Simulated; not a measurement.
# Charge state 0 of B_P in BP (F-43m), part 2 of 2

Aim: the structure, spin and electronic states of B_P in BP (F-43m) with charge 0. The model is a cell of 54 host atoms with 1 P taken out and 1 B put in.

Plane-wave PAW DFT, r2SCAN and PBEsol; relaxation and single points of a defect supercell.

So far. Step 2 (Geometry, r2SCAN): Among the atoms that came to bonding distance: B35–B10 1.74 Å (from 1.96).

## Step 3: Levels and charges at this geometry

Level of this step: plane-wave PAW DFT, r2SCAN; single point of a neutral defect supercell on the structure relaxed with r2SCAN.

This run also reports how far each state near the gap is spread.

The input, q0.point/input.yaml:

```yaml
crystal:
  checkpoint: "../q0.relax.run"
  host: checkpoint
basis:
  ecutwfc: 500
  xc_grid: 2
hamiltonian:
  xc: r2scan
kpoints:
  mp_grid: { grid: [2, 2, 2], shift: [0.5, 0.5, 0.5] }
scf:
  occupations: { method: fixed }
  max_iter: 60
output:
  forces: true
  eigenvalues: true
  charged_corrections:
    epsilon: 9.31
    static_epsilon: 9.42
    defect_position: [0.25, 0.583333, 0.583333]
  eigenstates: { localisation: true }
  populations: true
  band_densities: [{ bands: [v1, v1] }, { bands: [c1, c1] }]
  write_density: true
  write_potential: true
  volumetric_format: npy
checkpoint:
  read: "../q0.relax.run"
  write: "../q0.point.run"
  compress: false
  write_wavefunctions: false
  write_every: 100000
```

Started as:

```sh
$ dft run input.yaml --threads 4 --pin off --max-ram 7536MiB --backend cpu --events-out ev --progress --plain --runs-dir out
```

Numbers of over 12 decimals in the logs are rounded to 6 here.

The program printed:

```text
[...]
crystal.checkpoint: the structure is that of <dir>, a `relax` run, at its step 10: its result, under r2scan at a charge of 0 e; 54 atoms read, 0 with a starting moment; crystal.structure_sha256 for this input is
[...]
Crystal: 54 atoms, lattice volume = 630.197 Å³
Basis set: ecut = 500 eV, 16049 PW (Γ), exchange–correlation on 144×144×144 points (8 copies of the dense FFT grid, shifted against one another)
Bands: 161, of which v1, the nominal top of the filled ones, is band 107 counted from 1 (106 counted from 0)
Symmetry: 1 space group operations
[...]
k-points: 4 of 8 (time reversal used)
[...]
SCF iter   1: F=—  HF=-24144.374891 eV  |F-HF|=—  |Δ(HF+E_count)|=         —  Δρ=1.51e-6  dr2=1.05e-8  dr2_τ=9.21e-11  ethr=1.55e-11  ⟨swp⟩=3.0  Hψ=1515  notcnv=0
[...]
SCF iter   2: F=-24144.374891 eV  HF=-24144.374891 eV  |F-HF|=1.56e-9  |Δ(HF+E_count)|=   2.68e-9  Δρ=9.40e-7  dr2=4.20e-9  dr2_τ=3.82e-11  ethr=4.89e-12  ⟨swp⟩=8.0  Hψ=2886  notcnv=0
SCF 1 converged in 2 iterations: F = -24144.374891 eV  dr2 = 4.20e-9
[...]
SCF converged after 2 iterations
Free energy (F): -24144.374891 eV
[...]
Internal energy: -24144.374891 eV  (E = F + TS)
E sigma→0 (E₀):  -24144.374891 eV
Fermi energy:    9.040178 eV
[...]
--- Forces (eV/Å), atoms counted from 1 ---
  atom   1  B      0.00018679     0.00107994    -0.00059870
  atom   2  P     -0.00003916    -0.00281079     0.00122847
  [... 3 atoms left out ...]
  atom   6  P      0.00201819    -0.00502762     0.00513300
  [... 3 atoms left out ...]
  atom  10  B     -0.00273660    -0.00136838    -0.00230014
  [... 3 atoms left out ...]
  atom  14  P      0.00062259     0.00057810    -0.00096170
  [... 2 atoms left out ...]
  atom  17  B     -0.00316698     0.00332308    -0.00585699
  [... 8 atoms left out ...]
  atom  26  P      0.00199968    -0.00307187    -0.00060688
  [... 2 atoms left out ...]
  atom  29  B     -0.00041753    -0.00109421    -0.00523928
  [... 3 atoms left out ...]
  atom  33  B     -0.00507139    -0.00195454     0.00036047
  [... 1 atom left out ...]
  atom  35  B      0.00259497     0.00591863    -0.00164631
  [... 12 atoms left out ...]
  atom  48  P     -0.00175989    -0.00219270     0.00351885
  [... 3 atoms left out ...]
  atom  52  P     -0.00067358     0.00018140     0.00299214
  [... 2 atoms left out ...]
  max |Σ_I F_I| component: 1.84e-3 eV/Å
--- Band table (eV) ---
[...]
[... further k-points left out ...]
--- Löwdin populations: 54 sites ---
  site symbol       q [e]
     0      B      3.6807
     1      P      4.2392
  [... 3 atoms left out ...]
     5      P      4.2408
  [... 3 atoms left out ...]
     9      B      3.1830
  [... 3 atoms left out ...]
    13      P      4.2395
  [... 2 atoms left out ...]
    16      B      3.5399
  [... 8 atoms left out ...]
    25      P      4.2396
  [... 2 atoms left out ...]
    28      B      3.5398
  [... 3 atoms left out ...]
    32      B      3.5083
  [... 1 atom left out ...]
    34      B      3.5563
  [... 12 atoms left out ...]
    47      P      4.2408
  [... 3 atoms left out ...]
    51      P      4.2475
  [... 2 atoms left out ...]
  spilling = 0.008255 (of n_electrons = 214.000000)
--- Band densities, each state counted as filled ---
  window                                       electrons  max residual (eV)  cut levels
  bands: [v1, v1]                               2.000000             2.1e-9           0
  bands: [c1, c1]                               2.000000             1.9e-5           0
```

It took 30 s on 4 threads of Arm Neoverse V1, shared host; peak memory 2.6 GiB; 2 min of CPU time.

From eigenstates.tsv, first k-point; energies on the run's zero. The participation number counts the atoms that a state is spread over, of 54; bands count from 0.

```csv
spin,band,energy (eV),occupation,participation,largest share on,share
both,101,7.753,2.00,43.2,B35,0.04
both,102,7.794,2.00,42.7,B35,0.04
both,103,8.131,2.00,29.4,B10,0.10
both,104,8.193,2.00,29.8,B10,0.10
both,105,8.354,2.00,34.7,B33,0.08
both,106,9.040,2.00,34.5,B10,0.08
both,107,9.447,0.00,16.7,B33,0.17
both,108,10.911,0.00,52.5,P42,0.02
both,109,10.939,0.00,52.1,P34,0.02
both,110,10.957,0.00,51.9,P20,0.02
both,111,11.259,0.00,49.3,B39,0.03
```

Löwdin populations of the atoms near the centre, and their excess over far atoms of the same element, which can also hold differences between inequivalent host sites (the log counts sites from 0):

```csv
atom,distance from the centre (Å),electrons,excess
B10,0.16,3.183,-0.492
B35,1.82,3.556,-0.119
B17,1.84,3.540,-0.135
B29,1.84,3.540,-0.135
B33,1.95,3.508,-0.167
P14,3.17,4.240,-0.003
P48,3.17,4.241,-0.002
P26,3.18,4.240,-0.003
```

Smooth density of the highest filled band in the ac plane at fractional y = 0.583, through the centre, with atoms of P and B within 0.45 Å of it.

Values in units of 1e-2 Å⁻³, 13 rows by 16 columns, each cell a mean:
```
0.7 0.3 0.7 0.5 1.9 2.2 0.9 0.5 0.4 0.4 1.0 0.6 0.6 0.8 0.4 1.1
0.3 0.1 0.2 0.6 0.7 0.7 0.3 0.1 0.2 0.2 0.3 0.2 0.1 0.3 0.4 0.4
0.3 0.1 0.2 0.3 0.6 0.9 0.4 0.1 0.0 0.2 0.3 0.2 0.1 0.0 0.2 0.4
0.6 1.2 1.0 2.4 3.5 1.6 0.8 0.6 0.2 0.5 0.6 0.5 0.5 0.2 0.5 0.6
1.4 2.0 2.8 4.0 9.3 7.1 2.0 1.2 0.9 1.0 1.8 1.0 0.9 0.9 0.9 2.3
1.0 0.5 1.7 4.4 3.7 3.1 1.4 0.5 0.7 0.3 0.9 0.6 0.4 0.8 0.5 0.8
0.2 0.1 0.3 1.4 2.9 1.7 0.4 0.1 0.1 0.3 0.4 0.2 0.1 0.1 0.3 0.3
0.2 0.1 0.1 0.2 0.9 1.9 1.3 0.3 0.1 0.2 0.2 0.2 0.1 0.1 0.1 0.2
0.5 0.3 0.4 0.5 1.3 1.1 0.9 0.8 0.4 0.7 0.8 0.4 0.4 0.4 0.4 0.8
0.7 0.2 0.4 0.4 1.0 1.8 0.9 0.5 0.5 0.3 0.8 0.4 0.3 0.5 0.2 0.8
0.2 0.1 0.1 0.5 0.8 0.5 0.3 0.2 0.1 0.3 0.4 0.1 0.0 0.1 0.2 0.3
0.2 0.1 0.1 0.3 0.6 0.7 0.3 0.1 0.0 0.2 0.4 0.4 0.2 0.1 0.1 0.2
0.3 0.4 0.3 0.8 1.7 1.4 0.7 0.5 0.2 0.4 0.6 0.6 0.7 0.4 0.4 0.6
```
Columns run along a (9.6 Å), rows up along c (9.6 Å). Atoms in or near the plane, at fractional coordinates: P at (0.25, 0.25), B at (0.25, 0.60), P at (0.25, 0.91), P at (0.58, 0.25), P at (0.58, 0.58), P at (0.58, 0.92), P at (0.92, 0.25), P at (0.92, 0.58), P at (0.92, 0.91).

Smooth density of the lowest empty band in the ac plane at fractional y = 0.583, through the centre, with atoms of P and B within 0.45 Å of it.

Ten steps, logarithmic in the rise over the least value, from '0' (0.01 × 1e-2 Å⁻³) to '9' (9.83 × 1e-2 Å⁻³), each cell a mean:
```
012344443333443100145666421
101222122223333100123455311
310012345421111121001223455
530002577642000244200013677
631111367653100244420002577
543444235653200134431001356
456777643443321113433211134
367889864344443201234432101
367889875334555211134444211
245667776423455201112343101
123345899741233123211122122
210135899863101244420001244
320025799985300134421000244
320014689986410023321000123
222112468986421012222111112
123332235664433221223333210
123443222234554322223343210
012233113445555211112233100
200012343334443255310111233
310002566422221367631001345
420002466631001367652000245
321012356652000256653210023
222233345553200135554443102
123344443343321012345555320
```
Columns run along a (9.6 Å), rows up along c (9.6 Å). Atoms in or near the plane, at fractional coordinates: P at (0.25, 0.25), B at (0.25, 0.60), P at (0.25, 0.91), P at (0.58, 0.25), P at (0.58, 0.58), P at (0.58, 0.92), P at (0.92, 0.25), P at (0.92, 0.58), P at (0.92, 0.91).

Valence density in the ac plane at fractional y = 0.583, through the centre, with atoms of P and B within 0.45 Å of it. It is the smooth field of the valence electrons, not physical close to the nuclei.

Values in e/Å³, 13 rows by 16 columns, each cell a mean:
```
0.57 0.45 0.71 0.49 0.55 0.65 0.43 0.60 0.63 0.41 0.71 0.47 0.48 0.72 0.39 0.68
0.50 0.20 0.28 0.47 0.42 0.57 0.26 0.21 0.44 0.43 0.58 0.36 0.18 0.36 0.44 0.47
0.53 0.19 0.10 0.24 0.59 0.60 0.25 0.10 0.15 0.45 0.68 0.38 0.12 0.11 0.31 0.64
0.52 0.42 0.28 0.29 0.46 0.53 0.40 0.30 0.29 0.37 0.50 0.47 0.34 0.28 0.31 0.43
0.58 0.53 0.63 0.58 0.72 0.66 0.51 0.66 0.63 0.57 0.69 0.50 0.56 0.72 0.50 0.73
0.54 0.26 0.32 0.50 0.50 0.49 0.27 0.34 0.53 0.27 0.57 0.37 0.25 0.50 0.35 0.43
0.51 0.16 0.09 0.19 0.36 0.33 0.16 0.09 0.22 0.56 0.71 0.35 0.11 0.14 0.43 0.73
0.51 0.30 0.18 0.20 0.33 0.41 0.32 0.21 0.19 0.33 0.53 0.44 0.24 0.17 0.25 0.47
0.53 0.54 0.63 0.54 0.66 0.59 0.53 0.63 0.58 0.60 0.63 0.52 0.56 0.61 0.54 0.65
0.53 0.34 0.58 0.43 0.35 0.64 0.36 0.47 0.57 0.24 0.64 0.42 0.38 0.65 0.27 0.54
0.49 0.16 0.16 0.41 0.62 0.60 0.24 0.13 0.32 0.57 0.65 0.33 0.13 0.23 0.50 0.66
0.51 0.22 0.11 0.18 0.43 0.55 0.30 0.13 0.14 0.33 0.55 0.38 0.16 0.11 0.25 0.55
0.52 0.48 0.44 0.42 0.49 0.52 0.49 0.46 0.43 0.48 0.53 0.50 0.45 0.42 0.44 0.52
```
Columns run along a (9.6 Å), rows up along c (9.6 Å). Atoms in or near the plane, at fractional coordinates: P at (0.25, 0.25), B at (0.25, 0.60), P at (0.25, 0.91), P at (0.58, 0.25), P at (0.58, 0.58), P at (0.58, 0.92), P at (0.92, 0.25), P at (0.92, 0.58), P at (0.92, 0.91).

## Step 4: Single point, PBEsol

PBEsol on the same structure is run to see how far the result rests on the functional, though not on the errors that semilocal functionals share.

The input, q0.pbesol/input.yaml:

```yaml
crystal:
  checkpoint: "../q0.relax.run"
  host: checkpoint
basis:
  ecutwfc: 420
  xc_grid: 2
hamiltonian:
  xc: pbesol
kpoints:
  mp_grid: { grid: [2, 2, 2], shift: [0.5, 0.5, 0.5] }
scf:
  occupations: { method: fermi_dirac, width: 0.01 }
  max_iter: 60
output:
  forces: true
  eigenvalues: true
  charged_corrections:
    epsilon: 9.31
    static_epsilon: 9.42
    defect_position: [0.25, 0.583333, 0.583333]
checkpoint:
  write: "../q0.pbesol.run"
  compress: false
  write_wavefunctions: false
  write_every: 100000
```

The program printed:

```text
[...]
Crystal: 54 atoms, lattice volume = 630.197 Å³
Basis set: ecut = 420 eV, 12339 PW (Γ), exchange–correlation on 144×144×144 points (8 copies of the dense FFT grid, shifted against one another)
Bands: 161, of which v1, the nominal top of the filled ones, is band 107 counted from 1 (106 counted from 0)
Symmetry: 1 space group operations
[...]
k-points: 4 of 8 (time reversal used)
[...]
SCF iter   1: F=—  HF=-23536.346299 eV  |F-HF|=—  |Δ(HF+E_count)|=         —  Δρ=7.40e-3  dr2=7.59e-1  ethr=1.77e-3  ⟨swp⟩=7.2  Hψ=3280  notcnv=0  defer=62
[...]
SCF iter   3: F=—  HF=-23536.174251 eV  |F-HF|=—  |Δ(HF+E_count)|=   2.07e-2  Δρ=1.29e-3  dr2=1.42e-2  ethr=3.60e-5  ⟨swp⟩=3.8  Hψ=836  notcnv=0  defer=37
[...]
--- Forces (eV/Å), atoms counted from 1 ---
  atom   1  B      0.00697456     0.00741211     0.00165481
  atom   2  P     -0.00712436    -0.01324055     0.01173571
  [... 3 atoms left out ...]
  atom   6  P     -0.03751197    -0.04577278     0.07161438
  [... 3 atoms left out ...]
  atom  10  B     -0.12594268    -0.12856540    -0.02270682
  [... 3 atoms left out ...]
  atom  14  P     -0.03204608    -0.04442253     0.08479266
  [... 2 atoms left out ...]
  atom  17  B     -0.01070091     0.05935052     0.07922608
  [... 8 atoms left out ...]
  atom  26  P     -0.04295984    -0.03685111     0.08527442
  [... 2 atoms left out ...]
  atom  29  B      0.05206553    -0.00744849     0.07965786
  [... 3 atoms left out ...]
  atom  33  B      0.13836215     0.14314820    -0.20481241
  [... 1 atom left out ...]
  atom  35  B      0.01375549     0.01792494     0.00173553
  [... 12 atoms left out ...]
  atom  48  P     -0.04196959    -0.04285227     0.06990977
  [... 3 atoms left out ...]
  atom  52  P     -0.00908746    -0.00681863    -0.07845558
  [... 2 atoms left out ...]
  max |Σ_I F_I| component: 4.02e-5 eV/Å
--- Band table (eV) ---
[...]
[... further k-points left out ...]
[key lines of the parts left out:]
SCF converged after 7 iterations
Free energy (F): -23536.171825 eV
Fermi energy:    8.911027 eV
```

It took 23 s on 4 threads; peak memory 2.1 GiB; 88 s of CPU time.

Under PBEsol at a 2×2×2 shifted mesh the largest force component on this structure is 0.20 eV/Å, so it isn't at rest in these settings.

From the caveats of place-levels on the r2SCAN run of this state at a 2×2×2 shifted mesh, each cut to its opening words:

- charge 0: filled levels lie above empty ones at the fixed electron count

## Step 5: What came out

```json
{"charge": "0", "total moment": "none, the run has no spin polarisation", "energy gained in the first finished relaxation of this state as set up": "1.94 eV, from the randomly displaced start", "largest displacement from the ideal sites (r2SCAN)": "0.16 Å", "neighbours of B10 (r2SCAN)": "B 1.74, B 1.82, B 1.82, B 2.10, P 3.04, P 3.06, P 3.06 Å", "move of B10 off its site": "0.16 Å", "states at the filling edge": "highest filled above lowest empty"}
```

**Reading.** At charge 0 the cell relaxes by 1.94 eV from its start (a figure that depends in part on that start) in its first finished relaxation; after the last one (r2SCAN) atoms stand up to 0.16 Å from the ideal sites. place-levels (r2SCAN) holds charge 0 at 0 μB (lowest) and 2 μB (0.16 eV over the lowest), and puts (+2/0) at -0.10 eV (with band filling) and (0/−1) at 0.21 eV above the valence top, with a gap of 1.41 eV. The energy fell by 1.943 eV from the randomly displaced start; against the sites as typed, B10 ends farthest off, by 0.16 Å, once the mean shift is taken out. Under r2SCAN at a 2×2×2 shifted mesh, the highest filled level lies above the lowest empty one, over k-points or spin channels, which fixed occupations don't describe. Limits: r2SCAN makes the gap too small and tends to spread out bound carriers.

[Logs are printed without paths, hosts, clocks, repeated set-up lines and the standing remarks that a program may print on its own settings, such as how far it seeks lower states.]

[Hosts, paths, dates, database ids (printed as entryN), source tags and the programs' standing remarks are cut or masked in the printed files.]

[A defect's name tells the site on which it was built; relaxed atoms can leave that site.]

[For some hosts the program warned that the k-mesh of the response run may be too coarse for force constants and the static dielectric constant; such warnings are not shown here.]
